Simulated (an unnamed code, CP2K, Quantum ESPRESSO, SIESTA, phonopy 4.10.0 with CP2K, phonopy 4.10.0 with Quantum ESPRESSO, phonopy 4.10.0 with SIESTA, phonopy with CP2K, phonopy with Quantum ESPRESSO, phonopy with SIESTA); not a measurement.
**FeSi2 (Linzhiite): zone-centre modes from displaced atoms**

Aim: the zone-centre modes of FeSi2 (Linzhiite) from the forces on displaced atoms, in more than one program.

Calculated with Quantum ESPRESSO 7.5; DFT LDA, plane waves, GBRV ultrasoft pseudopotentials (first level).

This is a report of a sequence of runs, with most program output left out.

### 1. The structure

It takes space group P4/mmm (No. 123, tetragonal). Conventional cell: a = 2.684 Å, b = 2.684 Å, c = 5.128 Å, α = 90.00°, β = 90.00°, γ = 90.00°. Nearest to Fe lie 8 Si at 2.35 Å. Si has 4 Fe at 2.35 Å and 1 Si at 2.36 Å nearest. Farther neighbours are not listed.

Structure file:

```cif
data_structure
_symmetry_space_group_name_H-M 'P4/mmm'
_symmetry_Int_Tables_number 123
_cell_length_a 2.6840
_cell_length_b 2.6840
_cell_length_c 5.1280
_cell_angle_alpha 90.000
_cell_angle_beta 90.000
_cell_angle_gamma 90.000
_cell_volume 36.94
loop_
_atom_site_label
_atom_site_type_symbol
_atom_site_symmetry_multiplicity
_atom_site_Wyckoff_symbol
_atom_site_fract_x
_atom_site_fract_y
_atom_site_fract_z
_atom_site_occupancy
Fe1 Fe 1 a 0.00000 0.00000 0.00000 1
Si1 Si 2 h 0.50000 0.50000 0.27000 1
```

### 2. A first look

A cheap run with smearing and empty bands tells whether the crystal has a gap, which sets the smearing width and the k meshes later on.

This step: DFT LDA, scalar-relativistic, plane waves, PAW; PAW set soft_1 (unnamed code).

The input, input.yaml:

```yaml
crystal:
  lattice:
    - [2.684, 0.0, 0.0]
    - [0.0, 2.684, 0.0]
    - [0.0, 0.0, 5.128]
  atoms:
    - { symbol: Fe, position: [0.0, 0.0, 0.0] }
    - { symbol: Si, position: [0.5, 0.5, 0.27] }
    - { symbol: Si, position: [0.5, 0.5, 0.73] }
kpoints:
  mp_grid: { grid: [6, 6, 4] }
hamiltonian:
  xc: lda
  pseudopotentials: { kind: paw, paw: { folder: soft_1 }, xc_functional: pbe }
scf:
  occupations: { method: gaussian, width: 0.1 }
output:
  forces: true
  stress: true
  eigenvalues: true
```

Launch:

```
> dft run input.yaml --threads 4 --pin off --max-ram 9216MiB --backend cpu --events-out ev --progress --plain --runs-dir out
```

It took 0.91 s on 4 threads of Arm Neoverse V2, shared host; peak memory 0.28 GiB; 1.7 s of CPU time.

Numbers from this step:

* pressure: -5.845 GPa
* volume per atom: 12.31 Å³
* gap on the k-mesh: 0 eV

No gap opens on this mesh, so smearing is kept; the start stands at -5.8 GPa.

### 3. The level's own cell, Quantum ESPRESSO LDA

A level has its own equilibrium cell, which is sought here; levels that aren't relaxed below take the first one's cell. Plane waves with GBRV ultrasoft potentials: the basis doesn't move with the atoms and converges with the cutoff.

This step: DFT LDA, plane waves, GBRV ultrasoft pseudopotentials (Quantum ESPRESSO 7.5).

The input, relax.py:

```python
import os
import numpy as np
from ase.io import read, write
from ase.calculators.espresso import Espresso, EspressoProfile
from ase.constraints import FixSymmetry
from ase.optimize import BFGS
from ase.filters import FrechetCellFilter

def calculator(label):
    return Espresso(profile=EspressoProfile(command='mpirun -n 4 pw.x -nk 4', pseudo_dir=os.path.abspath('pseudo')), directory=label,
                    pseudopotentials={'Fe': 'Fe.upf', 'Si': 'Si.upf'}, kpts=(16, 16, 8),
                    input_data=dict(ecutwfc=61.0, ecutrho=366.0, occupations='smearing', smearing='fd', degauss=0.00735, conv_thr=1e-10,
                                    mixing_beta=0.7, electron_maxstep=200, tprnfor=True, tstress=True))

atoms = read('POSCAR')
atoms.set_constraint(FixSymmetry(atoms, symprec=1e-3))
atoms.calc = calculator('relax')
opt = BFGS(FrechetCellFilter(atoms), trajectory='relax.traj')
if not opt.run(fmax=0.002, steps=80):
    raise RuntimeError('relaxation not converged')
print('cell', atoms.cell.cellpar().round(4), 'volume per atom', round(atoms.get_volume() / len(atoms), 4))
```

The input, POSCAR:

```
Fe Si
 1.0000000000000000
     2.6840000000000002    0.0000000000000000    0.0000000000000000
     0.0000000000000000    2.6840000000000002    0.0000000000000000
     0.0000000000000000    0.0000000000000000    5.1280000000000001
 Fe  Si 
   1   2
Direct
  0.0000000000000000  0.0000000000000000  0.0000000000000000
  0.5000000000000000  0.5000000000000000  0.2700000000000000
  0.5000000000000000  0.5000000000000000  0.7300000000000000
```

Launch:

```
> python relax.py
```

Step by step:

```tsv
step	energy less that of the first step (eV)	largest force (eV/Å)	volume (Å³)
1	0.0000	0.0802	36.94
2	-0.0078	0.0745	36.71
3	-0.0206	0.0152	35.83
4	-0.0207	0.0111	35.87
5	-0.0207	0.0055	35.87
6	-0.0207	0.0071	35.87
7	-0.0207	0.0073	35.86
8	-0.0207	0.0031	35.85
9	-0.0207	0.0007	35.85
```

```tsv
conventional cell, symmetrised	before	after	change
a (Å)	2.684	2.660	-0.9 %
b (Å)	2.684	2.660	-0.9 %
c (Å)	5.128	5.068	-1.2 %
volume (Å³/atom)	12.31	11.95	-2.9 %
```

The relaxed structure:

```xyz
3
Lattice="2.6599 0.0000 0.0000 0.0000 2.6599 0.0000 0.0000 0.0000 5.0679" Properties=species:S:1:pos:R:3 pbc="T T T"
Fe    0.0000    0.0000    0.0000
Si    1.3299    1.3299    1.3752
Si    1.3299    1.3299    3.6927
```

Worked out from the results:

```
volume per atom : 11.95 Å³
```

The cutoff is raised for this step, since the stress converges more slowly than the forces and a low one would shrink the cell.

### 4. Forces on displaced atoms, Quantum ESPRESSO LDA (own cell)

At the zone centre all cells move alike, so single atoms of the unit cell are moved, by 0.02 Å along the few directions that symmetry leaves unlike.

The input, forces.py:

```python
import os
import numpy as np
from ase.io import read, write
from ase.calculators.espresso import Espresso, EspressoProfile
from glob import glob

def calculator(label):
    return Espresso(profile=EspressoProfile(command='mpirun -n 4 pw.x -nk 4', pseudo_dir=os.path.abspath('pseudo')), directory=label,
                    pseudopotentials={'Fe': 'Fe.upf', 'Si': 'Si.upf'}, kpts=(16, 16, 8),
                    input_data=dict(ecutwfc=45.0, ecutrho=270.0, occupations='smearing', smearing='fd', degauss=0.00735, conv_thr=1e-10,
                                    mixing_beta=0.7, electron_maxstep=200, tprnfor=True, tstress=False))

forces = []
for name in sorted(glob('POSCAR-*')):
    atoms = read(name, format='vasp')
    atoms.calc = calculator(name.replace('POSCAR', 'disp'))
    forces.append(atoms.get_forces())
    print(name, 'energy', round(atoms.get_potential_energy(), 6), 'eV  largest force', round(float(abs(forces[-1]).max()), 5), 'eV/A', flush=True)
np.save('forces.npy', np.array(forces))
```

The input, POSCAR:

```
Fe Si
 1.0000000000000000
     2.6598653999999993    0.0000000000000000    0.0000000000000000
     0.0000000000000000    2.6598653999999993    0.0000000000000000
     0.0000000000000000    0.0000000000000000    5.0679171000000007
 Fe  Si 
   1   2
Direct
  0.0000000000000000  0.0000000000000000  0.0000000000000000
  0.5000000000000000  0.5000000000000000  0.2713587000000000
  0.5000000000000000  0.5000000000000000  0.7286413000000000
```

The input, displace.py:

```python
import phonopy
from phonopy.interface.calculator import read_crystal_structure, write_supercells_with_displacements

cell, info = read_crystal_structure('POSCAR', interface_mode='vasp')
ph = phonopy.Phonopy(cell, supercell_matrix=[1, 1, 1], primitive_matrix='P')
ph.generate_displacements(distance=0.02)
write_supercells_with_displacements('vasp', ph.supercell, ph.supercells_with_displacements)
ph.save('phonopy_disp.yaml')
print(len(ph.supercells_with_displacements), 'displaced supercells of', len(ph.supercell), 'atoms')
```

Launch:

```
> python displace.py
> python forces.py
```

The largest force components lie between 0.25 and 0.36 eV/Å. The forces are taken at 45 Ry, well under the cutoff of the relaxation, so they carry a larger basis error.

### 5. Force constants by phonopy, Quantum ESPRESSO LDA (own cell)

Forces over shifts give the constants, symmetry fills in the rest, and the drift of the forces is removed so that the acoustic modes vanish at Γ.

The input, phonons.py:

```python
import numpy as np
import phonopy

ph = phonopy.load('phonopy_disp.yaml', produce_fc=False, is_nac=False)
f = np.load('forces.npy')
ph.forces = f - f.mean(axis=1, keepdims=True)
ph.produce_force_constants()
ph.symmetrize_force_constants()
ph.run_qpoints([[0, 0, 0]])
print('THz', np.round(ph.qpoints.frequencies[0], 3))
ph.set_irreps([0, 0, 0], degeneracy_tolerance=0.05)
ph.show_irreps()
```

Launch:

```
> python phonons.py
```

Numbers from this step:

```yaml
highest_optical_zone_centre_mode_no_lo_to_term: 564.6 cm⁻¹
lowest_optical_zone_centre_mode: 231.9 cm⁻¹
```

No LO-TO term; unit eigenvectors of the mass-weighted matrix. Modes at Γ, with each element's share of the kinetic energy:

```tsv
mode	frequency (cm⁻¹)	Fe %	Si %
1	0.0	50	50
2	0.0	50	50
3	0.0	50	50
4	231.9	0	100
5	231.9	0	100
6	296.0	50	50
7	296.0	50	50
8	368.6	50	50
9	564.6	0	100
```

Displacements in mode 4 (231.9 cm⁻¹), the largest set to 1:
```
Fe1  0.00  0.00  0.00
Si2 -0.08 -1.00  0.00
Si3  0.08  1.00  0.00
```

Displacements in mode 7 (296.0 cm⁻¹), the largest set to 1:
```
Fe1  0.00  1.00  0.00
Si2  0.00 -0.99  0.00
Si3  0.00 -0.99  0.00
```

The lowest optical mode at Γ lies at 232 cm⁻¹.

### 6. Atoms to rest in the given cell, SIESTA LDA SZP

The cell is kept, and the atoms are brought to rest at this level, so that the force constants belong to its own geometry. Strictly confined atomic orbitals (SZP) keep the basis small; forces then carry an error of the basis and a ripple from the real-space grid.

This step: DFT LDA, numerical atomic orbitals (SZP), PseudoDojo norm-conserving pseudopotentials converted to PSML (SIESTA 5.4.2).

The input, relax.py:

```python
import os
import numpy as np
from ase.io import read, write
from ase.units import Rydberg
from ase.calculators.siesta import Siesta
from ase.calculators.siesta.parameters import Species
from ase.constraints import FixSymmetry
from ase.optimize import BFGS

def calculator(label):
    return Siesta(label='siesta', directory=label, command='mpirun -n 4 siesta < PREFIX.fdf > PREFIX.out', xc='PW92', basis_set='SZP',
                  energy_shift=0.005 * Rydberg, mesh_cutoff=800 * Rydberg, spin='non-polarized', pseudo_path=os.path.abspath('pseudo'), symlink_pseudos=True,
                  species=[Species(symbol=e, basis_set='SZP', pseudopotential=e + '.psml') for e in ['Fe', 'Si']],
                  fdf_arguments={'kgrid.MonkhorstPack': ['16 0 0 0.0', '0 16 0 0.0', '0 0 8 0.0'], 'SCF.DM.Tolerance': 1e-6, 'MaxSCFIterations': 200, 'SCF.MustConverge': True,
                                 'ElectronicTemperature': '0.1 eV', 'SCF.Mixer.Weight': 0.2, 'SCF.Mixer.History': 8, 'Diag.ParallelOverK': True,
                                 'Grid.CellSampling': ['0.5 0.5 0.0', '0.5 0.0 0.5', '0.0 0.5 0.5']})

atoms = read('POSCAR')
atoms.set_constraint(FixSymmetry(atoms, symprec=1e-3))
atoms.calc = calculator('relax')
opt = BFGS(atoms, trajectory='relax.traj')
if not opt.run(fmax=0.002, steps=80):
    raise RuntimeError('relaxation not converged')
print('cell', atoms.cell.cellpar().round(4), 'volume per atom', round(atoms.get_volume() / len(atoms), 4))
```

POSCAR is that of step 4.

Launch:

```
> python relax.py
```

No atom moved by 0.005 Å in the relaxation.

The free energy falls by 0.1 meV an atom, and the optimiser's largest gradient ends at 3.2e-4 eV/Å.

### 7. Displaced cells, SIESTA LDA SZP

The input, forces.py:

```python
import os
import numpy as np
from ase.io import read, write
from ase.units import Rydberg
from ase.calculators.siesta import Siesta
from ase.calculators.siesta.parameters import Species
from glob import glob

def calculator(label):
    return Siesta(label='siesta', directory=label, command='mpirun -n 4 siesta < PREFIX.fdf > PREFIX.out', xc='PW92', basis_set='SZP',
                  energy_shift=0.005 * Rydberg, mesh_cutoff=800 * Rydberg, spin='non-polarized', pseudo_path=os.path.abspath('pseudo'), symlink_pseudos=True,
                  species=[Species(symbol=e, basis_set='SZP', pseudopotential=e + '.psml') for e in ['Fe', 'Si']],
                  fdf_arguments={'kgrid.MonkhorstPack': ['16 0 0 0.0', '0 16 0 0.0', '0 0 8 0.0'], 'SCF.DM.Tolerance': 1e-6, 'MaxSCFIterations': 200, 'SCF.MustConverge': True,
                                 'ElectronicTemperature': '0.1 eV', 'SCF.Mixer.Weight': 0.2, 'SCF.Mixer.History': 8, 'Diag.ParallelOverK': True,
                                 'Grid.CellSampling': ['0.5 0.5 0.0', '0.5 0.0 0.5', '0.0 0.5 0.5']})

forces = []
for name in sorted(glob('POSCAR-*')):
    atoms = read(name, format='vasp')
    atoms.calc = calculator(name.replace('POSCAR', 'disp'))
    forces.append(atoms.get_forces())
    print(name, 'energy', round(atoms.get_potential_energy(), 6), 'eV  largest force', round(float(abs(forces[-1]).max()), 5), 'eV/A', flush=True)
np.save('forces.npy', np.array(forces))
```

POSCAR, as its differences from that of step 6:

```diff
@@ -9,3 +9,3 @@
   0.0000000000000000  0.0000000000000000  0.0000000000000000
-  0.5000000000000000  0.5000000000000000  0.2713587000000000
-  0.5000000000000000  0.5000000000000000  0.7286413000000000
+  0.5000000000000000  0.5000000000000000  0.2707442000000000
+  0.5000000000000000  0.5000000000000000  0.7292558000000000
```

displace.py is that of step 4.

Launch:

```
> python displace.py
> python forces.py
```

Worked out from the results:

```yaml
net_force_left_over_by_displaced_cell: 0.00116, 1.00e-4, 0 eV/Å
```

The largest force components lie between 0.25 and 0.40 eV/Å.

### 8. Force constants by phonopy, SIESTA LDA SZP

phonons.py is that of step 5.

Launch:

```
> python phonons.py
```

Worked out from the results:

```yaml
highest_optical_zone_centre_mode_no_lo_to_term: 604.3 cm⁻¹
lowest_optical_zone_centre_mode: 229.9 cm⁻¹
```

No LO-TO term; unit eigenvectors of the mass-weighted matrix. The modes at Γ (shares of kinetic energy by element, %):

```tsv
mode	frequency (cm⁻¹)	Fe %	Si %
1	0.0	50	50
2	0.0	50	50
3	0.0	50	50
4	229.9	0	100
5	229.9	0	100
6	304.5	50	50
7	304.5	50	50
8	372.9	50	50
9	604.3	0	100
```

The highest optical mode goes from 565 cm⁻¹ in the first level to 604 cm⁻¹ in the same cell.

### 9. Side by side: Quantum ESPRESSO LDA GBRV ultrasoft 45 (own cell) and SIESTA LDA SZP

Modes are matched by rank at each shared wavevector, so modes of unlike symmetry can be paired where their order differs.

Worked out from the results:

| Property | Result |
| --- | --- |
| root-mean-square difference | 17.06 cm⁻¹ |
| largest difference | 39.68 cm⁻¹ |

Mode numbers are those of the first run; the acoustic modes at Γ are left out. Frequencies side by side, by row:

```tsv
q (reciprocal lattice)	mode	Quantum ESPRESSO LDA GBRV ultrasoft 45 (own cell) (cm⁻¹)	SIESTA LDA SZP (cm⁻¹)
0 0 0	4	231.9	229.9
0 0 0	5	231.9	229.9
0 0 0	6	296	304.5
0 0 0	7	296	304.5
0 0 0	8	368.6	372.9
0 0 0	9	564.6	604.3
```

The largest difference on the solved modes is 39.7 cm⁻¹, 7.0 % of the first level's highest frequency, between 565 and 604 cm⁻¹ as paired by rank.

### 10. Atoms to rest in the given cell, CP2K LDA DZVP-MOLOPT-SR-GTH

The cell is kept, and the atoms are brought to rest at this level, so that the force constants belong to its own geometry. Gaussian orbitals (DZVP-MOLOPT-SR-GTH) carry the states and a plane-wave grid the density; both limit the forces.

This step: DFT LDA, Gaussian and plane waves, DZVP-MOLOPT-SR-GTH basis, GTH pseudopotentials (CP2K 2026.2).

The input, relax.py:

```python
import os
import numpy as np
from ase.io import read, write
from ase.units import Rydberg
from ase.calculators.cp2k import CP2K
from ase.constraints import FixSymmetry
from ase.optimize import BFGS

INP = '''&FORCE_EVAL
 &DFT
  &XC
   &XC_FUNCTIONAL PADE
   &END
  &END
  &MGRID
   REL_CUTOFF 60
  &END
  &QS
   EPS_DEFAULT 1E-12
  &END
  &KPOINTS
   SCHEME MONKHORST-PACK 16 16 8
   GAMMA_CENTERED T
  &END
  &SCF
   EPS_SCF 2E-8
   SCF_GUESS ATOMIC
   ADDED_MOS 8
   &DIAGONALIZATION
   &END
   &MIXING
    METHOD BROYDEN_MIXING
    ALPHA 0.2
    NBUFFER 10
   &END
   &SMEAR
    METHOD FERMI_DIRAC
    ELECTRONIC_TEMPERATURE 1160
   &END
  &END
 &END
&END'''

def calculator(label):
    return CP2K(command='mpirun -n 4 cp2k.psmp -s', label=label, xc=None, basis_set='DZVP-MOLOPT-SR-GTH', basis_set_file='BASIS_MOLOPT',
                potential_file='GTH_POTENTIALS', pseudo_potential='GTH-PADE', cutoff=1200 * Rydberg, max_scf=200,
                stress_tensor=False, print_level='MEDIUM', inp=INP)

atoms = read('POSCAR')
atoms.set_constraint(FixSymmetry(atoms, symprec=1e-3))
atoms.calc = calculator('relax')
opt = BFGS(atoms, trajectory='relax.traj')
if not opt.run(fmax=0.002, steps=80):
    raise RuntimeError('relaxation not converged')
print('cell', atoms.cell.cellpar().round(4), 'volume per atom', round(atoms.get_volume() / len(atoms), 4))
```

POSCAR, as its differences from that of step 7:

```diff
@@ -9,3 +9,3 @@
   0.0000000000000000  0.0000000000000000  0.0000000000000000
-  0.5000000000000000  0.5000000000000000  0.2707442000000000
-  0.5000000000000000  0.5000000000000000  0.7292558000000000
+  0.5000000000000000  0.5000000000000000  0.2713587000000000
+  0.5000000000000000  0.5000000000000000  0.7286413000000000
```

Launch:

```
> python relax.py
```

No atom moved by 0.005 Å in the relaxation.

The free energy falls by 0.1 meV an atom, and the optimiser's largest gradient ends at 1.7e-4 eV/Å.

### 11. Displaced cells, CP2K LDA DZVP-MOLOPT-SR-GTH

The input, forces.py:

```python
import os
import numpy as np
from ase.io import read, write
from ase.units import Rydberg
from ase.calculators.cp2k import CP2K
from glob import glob

INP = '''&FORCE_EVAL
 &DFT
  &XC
   &XC_FUNCTIONAL PADE
   &END
  &END
  &MGRID
   REL_CUTOFF 60
  &END
  &QS
   EPS_DEFAULT 1E-12
  &END
  &KPOINTS
   SCHEME MONKHORST-PACK 16 16 8
   GAMMA_CENTERED T
  &END
  &SCF
   EPS_SCF 2E-8
   SCF_GUESS ATOMIC
   ADDED_MOS 8
   &DIAGONALIZATION
   &END
   &MIXING
    METHOD BROYDEN_MIXING
    ALPHA 0.2
    NBUFFER 10
   &END
   &SMEAR
    METHOD FERMI_DIRAC
    ELECTRONIC_TEMPERATURE 1160
   &END
  &END
 &END
&END'''

def calculator(label):
    return CP2K(command='mpirun -n 4 cp2k.psmp -s', label=label, xc=None, basis_set='DZVP-MOLOPT-SR-GTH', basis_set_file='BASIS_MOLOPT',
                potential_file='GTH_POTENTIALS', pseudo_potential='GTH-PADE', cutoff=1200 * Rydberg, max_scf=200,
                stress_tensor=False, print_level='MEDIUM', inp=INP)

forces = []
for name in sorted(glob('POSCAR-*')):
    atoms = read(name, format='vasp')
    atoms.calc = calculator(name.replace('POSCAR', 'disp'))
    forces.append(atoms.get_forces())
    print(name, 'energy', round(atoms.get_potential_energy(), 6), 'eV  largest force', round(float(abs(forces[-1]).max()), 5), 'eV/A', flush=True)
    atoms.calc.close()
np.save('forces.npy', np.array(forces))
```

POSCAR, as its differences from that of step 10:

```diff
@@ -9,3 +9,3 @@
   0.0000000000000000  0.0000000000000000  0.0000000000000000
-  0.5000000000000000  0.5000000000000000  0.2713587000000000
-  0.5000000000000000  0.5000000000000000  0.7286413000000000
+  0.5000000000000000  0.5000000000000000  0.2718578000000000
+  0.5000000000000000  0.5000000000000000  0.7281422000000000
```

displace.py is that of step 7.

Launch:

```
> python displace.py
> python forces.py
```

Numbers from this step:

| Item | Value |
| --- | --- |
| net force left over, by displaced cell | 6.30e-4, 0, 0 eV/Å |

The largest force components lie between 0.25 and 0.36 eV/Å.

### 12. From forces to phonons, CP2K LDA DZVP-MOLOPT-SR-GTH

phonons.py is that of step 8.

Launch:

```
> python phonons.py
```

Worked out from the results:

| Item | Value |
| --- | --- |
| highest optical zone-centre mode (no LO-TO term) | 564.6 cm⁻¹ |
| lowest optical zone-centre mode | 232.7 cm⁻¹ |

No LO-TO term; unit eigenvectors of the mass-weighted matrix. Modes at Γ, with each element's share of the kinetic energy:

```tsv
mode	frequency (cm⁻¹)	Fe %	Si %
1	0.0	50	50
2	0.0	50	50
3	0.0	50	50
4	232.7	0	100
5	232.7	0	100
6	294.7	50	50
7	294.7	50	50
8	369.5	50	50
9	564.6	0	100
```

The highest optical mode goes from 564.6 cm⁻¹ in the first level to 564.6 cm⁻¹ in the same cell.

### 13. Side by side: Quantum ESPRESSO LDA GBRV ultrasoft 45 (own cell) and CP2K LDA DZVP-MOLOPT-SR-GTH 1200

Modes are paired by rank here, not by symmetry.

Worked out from the results:

* root-mean-square difference: 0.95 cm⁻¹
* largest difference: 1.31 cm⁻¹

Mode numbers are those of the first run; the acoustic modes at Γ are left out. Frequencies side by side, by row:

```tsv
q (reciprocal lattice)	mode	Quantum ESPRESSO LDA GBRV ultrasoft 45 (own cell) (cm⁻¹)	CP2K LDA DZVP-MOLOPT-SR-GTH 1200 (cm⁻¹)
0 0 0	4	231.9	232.7
0 0 0	5	231.9	232.7
0 0 0	6	296	294.7
0 0 0	7	296	294.7
0 0 0	8	368.6	369.5
0 0 0	9	564.6	564.6
```

The largest difference on the solved modes is 1.31 cm⁻¹, 0.23 % of the first level's highest frequency.

(Part 1 of 2 ends here.)

[Host names and launcher messages were left out of these logs when they were recorded.]

[Logs are printed without paths, hosts, clocks, repeated set-up lines and the standing remarks that a program may print on its own settings, such as how far it seeks lower states.]

[Hosts, paths, dates, database ids (printed as entryN), source tags and the programs' standing remarks are cut or masked in the printed files.]
